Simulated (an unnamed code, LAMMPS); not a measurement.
# A vacancy of P at several sites of glassy 65P2O5-35BaO (mol %) (89 atoms)

Aim: make a vacancy of P at several sites of glassy 65P2O5-35BaO (mol %) (89 atoms), relax each, and compare their energies.

Main program and level: unnamed code; Kohn-Sham DFT, PBE, PAW (set soft_2), plane waves.

**1. Set-up**

The cell holds 89 atoms: 22 P, 6 Ba and 61 O. Cell: a = 11.103 Å, b = 11.103 Å, c = 11.103 Å, α = 90.0°, β = 90.0°, γ = 90.0°. 89 atoms (22 P, 6 Ba, 61 O) placed at random at 3.09 g/cm³, melted at 4000 K for 10 ps at fixed volume with the Morse and Coulomb pair potential with partial charges (Pedone, Malavasi, Menziani, Cormack and Segre, J. Phys. Chem. B 110, 11780 (2006)). Quenched from 4000 K to 300 K at 10 K/ps and fixed volume, held 10 ps at zero pressure.

Limits known from the start: The quench rate of 10 K/ps is many orders above laboratory rates, so the cell is likely richer in defects and strain than a real sample. The network of bonds at the start is that of the classical potential that made the cell, and needn't be the one that DFT or experiment would give. Sampling is at Γ alone, for a cell whose shortest periodic width is 11 Å. No spin–orbit coupling is included, so levels derived from the heavy atoms are approximate.

**2. Single point at the start**

The forces at the start show how far the geometry lies from a minimum of this functional.

The input, input.yaml:

```yaml
crystal:
  lattice:
    - [11.10273, 0.0, 0.0]
    - [0.0, 11.10273, 0.0]
    - [0.0, 0.0, 11.10273]
  atoms:
    - { symbol: P, position: [0.33926, 0.46458, 0.25607] }
    - { symbol: P, position: [0.15334, 0.76818, 0.10785] }
    - { symbol: P, position: [0.01358, 0.92395, 0.92494] }
    - { symbol: P, position: [0.55561, 0.88807, 0.31706] }
    - { symbol: P, position: [0.76681, 0.12732, 0.65428] }
    - { symbol: P, position: [0.3946, 0.9895, 0.72318] }
    - { symbol: P, position: [0.76596, 0.4966, 0.12679] }
    - { symbol: P, position: [0.79782, 0.90949, 0.17939] }
    - { symbol: P, position: [0.62634, 0.89984, 0.59637] }
    - { symbol: P, position: [0.0229, 0.55031, 0.21731] }
    - { symbol: P, position: [0.2687, 0.89416, 0.33197] }
    - { symbol: P, position: [0.67884, 0.58229, 0.87581] }
    - { symbol: P, position: [0.00739, 0.46258, 0.84134] }
    - { symbol: P, position: [0.75427, 0.8453, 0.91623] }
    - { symbol: P, position: [0.39773, 0.0323, 0.00113] }
    - { symbol: P, position: [0.28727, 0.44137, 0.85172] }
    - { symbol: P, position: [0.14067, 0.89602, 0.68223] }
    - { symbol: P, position: [0.57642, 0.60002, 0.31185] }
    - { symbol: P, position: [0.43106, 0.31008, 0.04471] }
    - { symbol: P, position: [0.57179, 0.17761, 0.32302] }
    - { symbol: P, position: [0.82842, 0.25963, 0.40636] }
    - { symbol: P, position: [0.38186, 0.68419, 0.96598] }
    - { symbol: Ba, position: [0.09961, 0.18944, 0.15903] }
    - { symbol: Ba, position: [0.7833, 0.19871, 0.98685] }
    - { symbol: Ba, position: [0.17716, 0.56714, 0.5394] }
    - { symbol: Ba, position: [0.84679, 0.60077, 0.55995] }
    - { symbol: Ba, position: [0.20639, 0.20664, 0.51633] }
    - { symbol: Ba, position: [0.55124, 0.39874, 0.62925] }
    - { symbol: O, position: [0.02551, 0.45916, 0.70707] }
    - { symbol: O, position: [0.36666, 0.38662, 0.14224] }
    - { symbol: O, position: [0.81185, 0.19879, 0.53718] }
    - { symbol: O, position: [0.91041, 0.85767, 0.22967] }
    - { symbol: O, position: [0.76733, 0.36286, 0.14501] }
    - { symbol: O, position: [0.99614, 0.59123, 0.88523] }
    - { symbol: O, position: [0.34569, 0.35111, 0.93596] }
    - { symbol: O, position: [0.68638, 0.87527, 0.25738] }
    - { symbol: O, position: [0.07979, 0.42818, 0.19495] }
    - { symbol: O, position: [0.70217, 0.79721, 0.63679] }
    - { symbol: O, position: [0.52247, 0.23341, 0.21119] }
    - { symbol: O, position: [0.68137, 0.20487, 0.7182] }
    - { symbol: O, position: [0.70366, 0.72219, 0.88472] }
    - { symbol: O, position: [0.94482, 0.22229, 0.35025] }
    - { symbol: O, position: [0.47149, 0.51136, 0.28742] }
    - { symbol: O, position: [0.10057, 0.76987, 0.65562] }
    - { symbol: O, position: [0.238, 0.02728, 0.34261] }
    - { symbol: O, position: [0.26296, 0.73608, 0.03188] }
    - { symbol: O, position: [0.67992, 0.56421, 0.21994] }
    - { symbol: O, position: [0.26958, 0.57586, 0.22633] }
    - { symbol: O, position: [0.40699, 0.77547, 0.87261] }
    - { symbol: O, position: [0.80766, 0.04415, 0.17253] }
    - { symbol: O, position: [0.7061, 0.21014, 0.3542] }
    - { symbol: O, position: [0.15097, 0.42838, 0.8777] }
    - { symbol: O, position: [0.58312, 0.88411, 0.46193] }
    - { symbol: O, position: [0.54782, 0.36193, 0.01168] }
    - { symbol: O, position: [0.76397, 0.85466, 0.05552] }
    - { symbol: O, position: [0.53855, 0.73472, 0.30337] }
    - { symbol: O, position: [0.98361, 0.04686, 0.97817] }
    - { symbol: O, position: [0.70284, 0.01583, 0.59535] }
    - { symbol: O, position: [0.50908, 0.21347, 0.43729] }
    - { symbol: O, position: [0.2682, 0.01238, 0.03377] }
    - { symbol: O, position: [0.10024, 0.91942, 0.81631] }
    - { symbol: O, position: [0.61151, 0.58348, 0.4423] }
    - { symbol: O, position: [0.47474, 0.65356, 0.05993] }
    - { symbol: O, position: [0.07817, 0.83885, 0.0148] }
    - { symbol: O, position: [0.27763, 0.91915, 0.70031] }
    - { symbol: O, position: [0.873, 0.09565, 0.73207] }
    - { symbol: O, position: [0.55406, 0.55541, 0.84317] }
    - { symbol: O, position: [0.07275, 0.66359, 0.15147] }
    - { symbol: O, position: [0.73166, 0.5375, 0.00498] }
    - { symbol: O, position: [0.89021, 0.54537, 0.16044] }
    - { symbol: O, position: [0.32591, 0.568, 0.90769] }
    - { symbol: O, position: [0.69577, 0.94979, 0.86441] }
    - { symbol: O, position: [0.50715, 0.92999, 0.66658] }
    - { symbol: O, position: [0.75451, 0.5289, 0.77955] }
    - { symbol: O, position: [0.2923, 0.39897, 0.36042] }
    - { symbol: O, position: [0.42019, 0.16906, 0.02596] }
    - { symbol: O, position: [0.40758, 0.01951, 0.85803] }
    - { symbol: O, position: [0.20004, 0.83987, 0.21998] }
    - { symbol: O, position: [0.0981, 0.99198, 0.60419] }
    - { symbol: O, position: [0.81187, 0.3918, 0.42569] }
    - { symbol: O, position: [0.47988, 0.95146, 0.06945] }
    - { symbol: O, position: [0.02155, 0.57801, 0.35016] }
    - { symbol: O, position: [0.9338, 0.36822, 0.90422] }
    - { symbol: O, position: [0.89192, 0.86146, 0.88795] }
    - { symbol: O, position: [0.38042, 0.11176, 0.66395] }
    - { symbol: O, position: [0.31184, 0.43621, 0.71963] }
    - { symbol: O, position: [0.25478, 0.80718, 0.43422] }
    - { symbol: O, position: [0.56956, 0.03908, 0.31231] }
    - { symbol: O, position: [0.41033, 0.90152, 0.31171] }
kpoints:
  mp_grid: { grid: [1, 1, 1] }
hamiltonian:
  xc: pbe
scf:
  occupations: { method: fixed }
output:
  forces: true
```

Command:

```bash
$ dft run input.yaml --threads 4 --pin off --max-ram 8192MiB --backend cpu --events-out ev --progress --plain --runs-dir out
```

Numbers of over 12 decimals in the logs are rounded to 6 here.

What it wrote:

```text
[...]
Pseudopotentials: kind: paw
Pseudopotential: P, paw, valence charge 5, recommended cutoff 420 eV (normal), P.paw
Pseudopotential: Ba, paw, valence charge 10, recommended cutoff 420 eV (normal), Ba.paw
Pseudopotential: O, paw, valence charge 6, recommended cutoff 420 eV (normal), O.paw
[...]
Crystal: 89 atoms, lattice volume = 1368.640 Å³
Basis set: ecut = 420 eV, 26865 PW (Γ), exchange–correlation on 150×150×150 points (8 copies of the dense FFT grid, shifted against one another)
Bands: 357, of which v1, the nominal top of the filled ones, is band 268 counted from 1 (267 counted from 0)
Symmetry: 1 space group operations
Space group: P1 (ITA 1), of the structure as read, at distance tolerance 1.1e-4 Å
k-points: 1
[...]
Initial density: superposition of atomic densities (neutral atoms: chi_scale 0, normalization atom), corrected by the library's trained network
Initial wavefunctions: pseudopotential atomic-orbital guess
[...]
SCF iter   1: F=—  HF=-86968.596170 eV  |F-HF|=—  |Δ(HF+E_count)|=         —  Δρ=4.32e-3  dr2=3.32e-1  ethr=1.77e-3  ⟨swp⟩=8.0  Hψ=1335  notcnv=0  defer=87
preconditioner: auto → Resta (q_TF=auto, 2.334 Å⁻¹)  ε∞=3.1  [insulator: Δε(μ)=2.673 eV  Ē_g=15.782 eV  n_scr=304 (ndim 8)  ℏωp=23.0 eV  f_vac=0.178  ε∞_Penn≈3.1]
SCF iter   2: F=—  HF=-86968.532050 eV  |F-HF|=—  |Δ(HF+E_count)|=   6.41e-2  Δρ=2.34e-3  dr2=6.93e-2  ethr=6.20e-5  ⟨swp⟩=5.0  Hψ=607  notcnv=0  defer=87
SCF iter   3: F=—  HF=-86968.522850 eV  |F-HF|=—  |Δ(HF+E_count)|=   9.20e-3  Δρ=9.72e-4  dr2=2.32e-2  ethr=1.29e-5  ⟨swp⟩=4.0  Hψ=506  notcnv=0  defer=80
automatic band count: iteration 3 solves 350 bands in place of 357: the levels show a gap, and the empty bands left out lie too high to hold charge; the band table lists the bands solved (type scf.n_extra_bands for more)
SCF iter   4: F=—  HF=-86968.517913 eV  |F-HF|=—  |Δ(HF+E_count)|=   4.94e-3  Δρ=4.16e-4  dr2=2.41e-3  ethr=4.34e-6  ⟨swp⟩=4.0  Hψ=508  notcnv=0  defer=80
SCF iter   5: F=—  HF=-86968.517689 eV  |F-HF|=—  |Δ(HF+E_count)|=   2.24e-4  Δρ=2.05e-4  dr2=5.21e-4  ethr=4.49e-7  ⟨swp⟩=3.0  Hψ=635  notcnv=0  defer=80
[...]
SCF iter   9: F=—  HF=-86968.515468 eV  |F-HF|=—  |Δ(HF+E_count)|=   6.56e-7  Δρ=3.83e-6  dr2=1.93e-7  ethr=2.21e-10  ⟨swp⟩=3.0  Hψ=540  notcnv=0  defer=80
SCF iter  10: F=-86968.515468 eV  HF=-86968.515468 eV  |F-HF|=2.36e-8  |Δ(HF+E_count)|=   6.12e-8  Δρ=2.11e-6  dr2=5.44e-8  ethr=1.87e-11  ⟨swp⟩=6.0  Hψ=1178  notcnv=0
SCF 1 converged in 10 iterations: F = -86968.515468 eV  dr2 = 5.44e-8
[...]
SCF converged after 10 iterations
Free energy (F): -86968.515468 eV
Harris-Foulkes:  -86968.515468 eV  (|F-HF|=2.36e-8)
Internal energy: -86968.515468 eV  (E = F + TS)
E sigma→0 (E₀):  -86968.515468 eV
Fermi energy:    4.555999 eV
--- Per-component energies (eV) ---
[...]
Σ components = -86968.515468   (vs F -86968.515468, Δ=0.00e0)
--- Forces (eV/Å), atoms counted from 1 ---
  atom   1  P     -0.85077419     4.44540574    -0.90323984
  atom   2  P      2.32477343    -0.76105806     0.21925053
  atom   3  P     -1.45827004     2.79646254    -0.30608346
  atom   4  P     -0.49525268     1.75996665     0.99739731
[...]
atom  89  O      2.00210170    -0.33628991    -1.22075919
  max |Σ_I F_I| component: 7.89e-5 eV/Å
```

The job ended after 14 s (4 threads of Arm Neoverse V1, shared host; peak memory 1.5 GiB; 55 s of CPU time).

The r.m.s. force at the start is 1.4 eV/Å.

**3. Relaxation**

The atoms are relaxed in the fixed cell, aiming at the force tolerance of the input.

The input, input.yaml:

```yaml
crystal:
  lattice:
    - [11.10273, 0.0, 0.0]
    - [0.0, 11.10273, 0.0]
    - [0.0, 0.0, 11.10273]
  atoms:
    [... the 89 atom lines of step 2 ...]
kpoints:
  mp_grid: { grid: [1, 1, 1] }
hamiltonian:
  xc: pbe
scf:
  occupations: { method: fixed }
output:
  forces: true
relax:
  f_tol: 0.05
  max_steps: 120
```

What it wrote:

```text
[...]
Crystal: 89 atoms, lattice volume = 1368.640 Å³
Basis set: ecut = 420 eV, 26865 PW (Γ), exchange–correlation on 150×150×150 points (8 copies of the dense FFT grid, shifted against one another)
Bands: 357, of which v1, the nominal top of the filled ones, is band 268 counted from 1 (267 counted from 0)
Symmetry: 1 space group operations
[...]
k-points: 1
[...]
SCF iter   1: F=—  HF=-86968.596168 eV  |F-HF|=—  |Δ(HF+E_count)|=         —  Δρ=4.32e-3  dr2=3.32e-1  ethr=1.77e-3  ⟨swp⟩=8.0  Hψ=1335  notcnv=0  defer=87
[...]
SCF iter   6: F=-86968.515453 eV  HF=-86968.515452 eV  |F-HF|=5.60e-7  |Δ(HF+E_count)|=   1.78e-5  Δρ=6.21e-5  dr2=4.31e-5  ethr=1.17e-8  ⟨swp⟩=5.0  Hψ=1411  notcnv=0
SCF 1 converged in 6 iterations: F = -86968.515453 eV  dr2 = 4.31e-5
[...]
relax step   1: F+E_penalty+E_count = -86968.51545259 eV  Δ(F+E_penalty+E_count) = +0.000e0 eV  max|allowed force component| = 4.446e0 eV/Å  Δτ_max = 0.0000 Å  (6 SCF iters, dr2 threshold 6.25e-5 eV, accepted)
[... from here on, the SCF cycles and remarks between the steps are left out ...]
relax step   2: F+E_penalty+E_count = -86972.06324314 eV  Δ(F+E_penalty+E_count) = -3.548e0 eV  max|allowed force component| = 3.190e0 eV/Å  Δτ_max = 0.1961 Å  (6 SCF iters, dr2 threshold 1.00e-4 eV, accepted)
relax step   3: F+E_penalty+E_count = -86975.44314722 eV  Δ(F+E_penalty+E_count) = -3.380e0 eV  max|allowed force component| = 1.937e0 eV/Å  Δτ_max = 0.1981 Å  (7 SCF iters, dr2 threshold 1.00e-4 eV, accepted)
relax step   4: F+E_penalty+E_count = -86976.44664213 eV  Δ(F+E_penalty+E_count) = -1.003e0 eV  max|allowed force component| = 1.306e0 eV/Å  Δτ_max = 0.1949 Å  (6 SCF iters, dr2 threshold 1.00e-4 eV, accepted)
relax step   5: F+E_penalty+E_count = -86977.31946101 eV  Δ(F+E_penalty+E_count) = -8.728e-1 eV  max|allowed force component| = 7.265e-1 eV/Å  Δτ_max = 0.1948 Å  (6 SCF iters, dr2 threshold 1.00e-4 eV, accepted)
relax step   6: F+E_penalty+E_count = -86977.96075934 eV  Δ(F+E_penalty+E_count) = -6.413e-1 eV  max|allowed force component| = 7.766e-1 eV/Å  Δτ_max = 0.1941 Å  (6 SCF iters, dr2 threshold 1.00e-4 eV, accepted)
relax step   7: F+E_penalty+E_count = -86978.37914263 eV  Δ(F+E_penalty+E_count) = -4.184e-1 eV  max|allowed force component| = 6.635e-1 eV/Å  Δτ_max = 0.1944 Å  (7 SCF iters, dr2 threshold 1.00e-4 eV, accepted)
relax step   8: F+E_penalty+E_count = -86978.63640943 eV  Δ(F+E_penalty+E_count) = -2.573e-1 eV  max|allowed force component| = 7.320e-1 eV/Å  Δτ_max = 0.1944 Å  (7 SCF iters, dr2 threshold 1.00e-4 eV, accepted)
relax step   9: F+E_penalty+E_count = -86978.86382520 eV  Δ(F+E_penalty+E_count) = -2.274e-1 eV  max|allowed force component| = 6.642e-1 eV/Å  Δτ_max = 0.1098 Å  (6 SCF iters, dr2 threshold 1.00e-4 eV, accepted)
relax step  10: F+E_penalty+E_count = -86979.18956401 eV  Δ(F+E_penalty+E_count) = -3.257e-1 eV  max|allowed force component| = 7.096e-1 eV/Å  Δτ_max = 0.2000 Å  (7 SCF iters, dr2 threshold 1.00e-4 eV, accepted)
relax step  11: F+E_penalty+E_count = -86979.53083128 eV  Δ(F+E_penalty+E_count) = -3.413e-1 eV  max|allowed force component| = 9.535e-1 eV/Å  Δτ_max = 0.1948 Å  (6 SCF iters, dr2 threshold 1.00e-4 eV, accepted)
relax step  12: F+E_penalty+E_count = -86979.90364192 eV  Δ(F+E_penalty+E_count) = -3.728e-1 eV  max|allowed force component| = 8.607e-1 eV/Å  Δτ_max = 0.1916 Å  (7 SCF iters, dr2 threshold 1.00e-4 eV, accepted)
relax step  13: F+E_penalty+E_count = -86980.20067941 eV  Δ(F+E_penalty+E_count) = -2.970e-1 eV  max|allowed force component| = 5.641e-1 eV/Å  Δτ_max = 0.1959 Å  (6 SCF iters, dr2 threshold 1.00e-4 eV, accepted)
relax step  14: F+E_penalty+E_count = -86980.45185393 eV  Δ(F+E_penalty+E_count) = -2.512e-1 eV  max|allowed force component| = 2.835e-1 eV/Å  Δτ_max = 0.2000 Å  (6 SCF iters, dr2 threshold 1.00e-4 eV, accepted)
relax step  15: F+E_penalty+E_count = -86980.67687586 eV  Δ(F+E_penalty+E_count) = -2.250e-1 eV  max|allowed force component| = 4.676e-1 eV/Å  Δτ_max = 0.1951 Å  (7 SCF iters, dr2 threshold 2.03e-5 eV, accepted)
relax step  16: F+E_penalty+E_count = -86980.84797779 eV  Δ(F+E_penalty+E_count) = -1.711e-1 eV  max|allowed force component| = 8.593e-1 eV/Å  Δτ_max = 0.1952 Å  (7 SCF iters, dr2 threshold 5.52e-5 eV, accepted)
relax step  17: F+E_penalty+E_count = -86981.05337006 eV  Δ(F+E_penalty+E_count) = -2.054e-1 eV  max|allowed force component| = 4.645e-1 eV/Å  Δτ_max = 0.1948 Å  (6 SCF iters, dr2 threshold 1.00e-4 eV, accepted)
relax step  18: F+E_penalty+E_count = -86981.22152282 eV  Δ(F+E_penalty+E_count) = -1.682e-1 eV  max|allowed force component| = 4.765e-1 eV/Å  Δτ_max = 0.1940 Å  (7 SCF iters, dr2 threshold 6.30e-5 eV, accepted)
relax step  19: F+E_penalty+E_count = -86981.36942741 eV  Δ(F+E_penalty+E_count) = -1.479e-1 eV  max|allowed force component| = 5.133e-1 eV/Å  Δτ_max = 0.1951 Å  (6 SCF iters, dr2 threshold 6.63e-5 eV, accepted)
relax step  20: F+E_penalty+E_count = -86981.45717148 eV  Δ(F+E_penalty+E_count) = -8.774e-2 eV  max|allowed force component| = 6.702e-1 eV/Å  Δτ_max = 0.1958 Å  (6 SCF iters, dr2 threshold 1.00e-4 eV, accepted)
relax step  21: F+E_penalty+E_count = -86981.52893408 eV  Δ(F+E_penalty+E_count) = -7.176e-2 eV  max|allowed force component| = 6.217e-1 eV/Å  Δτ_max = 0.1646 Å  (6 SCF iters, dr2 threshold 1.00e-4 eV, accepted)
relax step  22: F+E_penalty+E_count = -86981.59859771 eV  Δ(F+E_penalty+E_count) = -6.966e-2 eV  max|allowed force component| = 4.631e-1 eV/Å  Δτ_max = 0.1629 Å  (6 SCF iters, dr2 threshold 1.00e-4 eV, accepted)
relax step  23: F+E_penalty+E_count = -86981.67810527 eV  Δ(F+E_penalty+E_count) = -7.951e-2 eV  max|allowed force component| = 3.510e-1 eV/Å  Δτ_max = 0.1945 Å  (6 SCF iters, dr2 threshold 1.00e-4 eV, accepted)
relax step  24: F+E_penalty+E_count = -86981.74447229 eV  Δ(F+E_penalty+E_count) = -6.637e-2 eV  max|allowed force component| = 5.475e-1 eV/Å  Δτ_max = 0.1957 Å  (6 SCF iters, dr2 threshold 6.84e-5 eV, accepted)
[...]
relax step  34: F+E_penalty+E_count = -86982.43099628 eV  Δ(F+E_penalty+E_count) = -8.480e-2 eV  max|allowed force component| = 3.295e-1 eV/Å  Δτ_max = 0.1910 Å  (6 SCF iters, dr2 threshold 1.00e-4 eV, accepted)
relax step  35: F+E_penalty+E_count = -86982.52815385 eV  Δ(F+E_penalty+E_count) = -9.716e-2 eV  max|allowed force component| = 2.870e-1 eV/Å  Δτ_max = 0.1954 Å  (7 SCF iters, dr2 threshold 3.43e-5 eV, accepted)
relax step  36: F+E_penalty+E_count = -86982.62950664 eV  Δ(F+E_penalty+E_count) = -1.014e-1 eV  max|allowed force component| = 3.497e-1 eV/Å  Δτ_max = 0.1946 Å  (7 SCF iters, dr2 threshold 2.60e-5 eV, accepted)
relax step  37: F+E_penalty+E_count = -86982.72220253 eV  Δ(F+E_penalty+E_count) = -9.270e-2 eV  max|allowed force component| = 3.294e-1 eV/Å  Δτ_max = 0.1994 Å  (6 SCF iters, dr2 threshold 9.28e-5 eV, accepted)
relax step  38: F+E_penalty+E_count = -86982.78363649 eV  Δ(F+E_penalty+E_count) = -6.143e-2 eV  max|allowed force component| = 3.463e-1 eV/Å  Δτ_max = 0.1956 Å  (6 SCF iters, dr2 threshold 9.62e-5 eV, accepted)
relax step  39: F+E_penalty+E_count = -86982.81848066 eV  Δ(F+E_penalty+E_count) = -3.484e-2 eV  max|allowed force component| = 2.013e-1 eV/Å  Δτ_max = 0.0986 Å  (6 SCF iters, dr2 threshold 1.00e-4 eV, accepted)
relax step  40: F+E_penalty+E_count = -86982.85256997 eV  Δ(F+E_penalty+E_count) = -3.409e-2 eV  max|allowed force component| = 1.574e-1 eV/Å  Δτ_max = 0.0728 Å  (7 SCF iters, dr2 threshold 1.37e-5 eV, accepted)
relax step  41: F+E_penalty+E_count = -86982.82213727 eV  Δ(F+E_penalty+E_count) = +3.043e-2 eV  max|allowed force component| = 3.122e-1 eV/Å  Δτ_max = 0.2000 Å  (8 SCF iters, dr2 threshold 8.37e-6 eV, rejected (line search))
relax step  42: F+E_penalty+E_count = -86982.87854221 eV  Δ(F+E_penalty+E_count) = -2.597e-2 eV  max|allowed force component| = 1.267e-1 eV/Å  Δτ_max = 0.0975 Å  (9 SCF iters, accepted)
relax step  43: F+E_penalty+E_count = -86982.88055337 eV  Δ(F+E_penalty+E_count) = -2.011e-3 eV  max|allowed force component| = 1.044e-1 eV/Å  Δτ_max = 0.0360 Å  (6 SCF iters, dr2 threshold 9.82e-6 eV, accepted)
relax step  44: F+E_penalty+E_count = -86982.85168655 eV  Δ(F+E_penalty+E_count) = +2.887e-2 eV  max|allowed force component| = 1.833e-1 eV/Å  Δτ_max = 0.1500 Å  (7 SCF iters, dr2 threshold 7.05e-6 eV, rejected (line search))
relax step  45: F+E_penalty+E_count = -86982.88677568 eV  Δ(F+E_penalty+E_count) = -6.222e-3 eV  max|allowed force component| = 4.270e-2 eV/Å  Δτ_max = 0.0277 Å  (9 SCF iters, accepted)
SCF converged after 9 iterations
Free energy (F): -86982.886776 eV
[...]
Internal energy: -86982.886776 eV  (E = F + TS)
E sigma→0 (E₀):  -86982.886776 eV
Fermi energy:    3.401056 eV
[...]
--- Forces (eV/Å), atoms counted from 1 ---
  atom   1  P     -0.02603366    -0.02381099     0.00588173
  atom   2  P      0.00130816    -0.01177156    -0.00846222
  atom   3  P      0.03693881    -0.02486456    -0.02048656
  atom   4  P     -0.00549005     0.00718227     0.01997390
  atom   5  P      0.00495018    -0.00232797     0.00877549
  atom   6  P     -0.02254283     0.00526536    -0.01594224
  atom   7  P     -0.00680890     0.02674297     0.00404790
  atom   8  P     -0.02284006    -0.02463104     0.00476591
  atom   9  P     -0.01356857    -0.00017391     0.01140111
  atom  10  P      0.00923352    -0.00042461     0.00651511
  atom  11  P     -0.01953840     0.00980210     0.00585548
  atom  12  P     -0.00184770    -0.01476367    -0.01989650
  atom  13  P      0.04269808     0.00566246    -0.02931752
  atom  14  P     -0.01284600    -0.00070770    -0.00451603
[...]
atom  88  O      0.00162360     0.00186242    -0.00790497
  atom  89  O      0.00184358     0.00557447     0.00043541
  max |Σ_I F_I| component: 9.21e-5 eV/Å
--- Relaxed structure (45 steps of the walk, 43 accepted, 0 SCFs on fresh bases) ---
  F+E_penalty+E_count = -86982.88677568 eV   max|allowed force component| = 4.270e-2 eV/Å
  atoms:
    - { symbol: P, position: [0.353145, 0.414246, 0.252576] }
    - { symbol: P, position: [0.142935, 0.776009, 0.103120] }
    - { symbol: P, position: [-0.014469, 0.947590, 0.965623] }
    - { symbol: P, position: [0.516241, 0.941373, 0.357275] }
[...]
- { symbol: O, position: [0.401635, 0.902677, 0.289611] }
```

Wall time 7.9 min (4 threads); peak memory 1.5 GiB.

The relaxation converged after 45 steps, 14.4 eV below its start, with a largest force component of 0.043 eV/Å.

[end of part 1 of 3]

[Logs are printed without paths, hosts, clocks, repeated set-up lines and the standing remarks that a program may print on its own settings, such as how far it seeks lower states.]

[Hosts, paths, dates, database ids (printed as entryN), source tags and the programs' standing remarks are cut or masked in the printed files.]
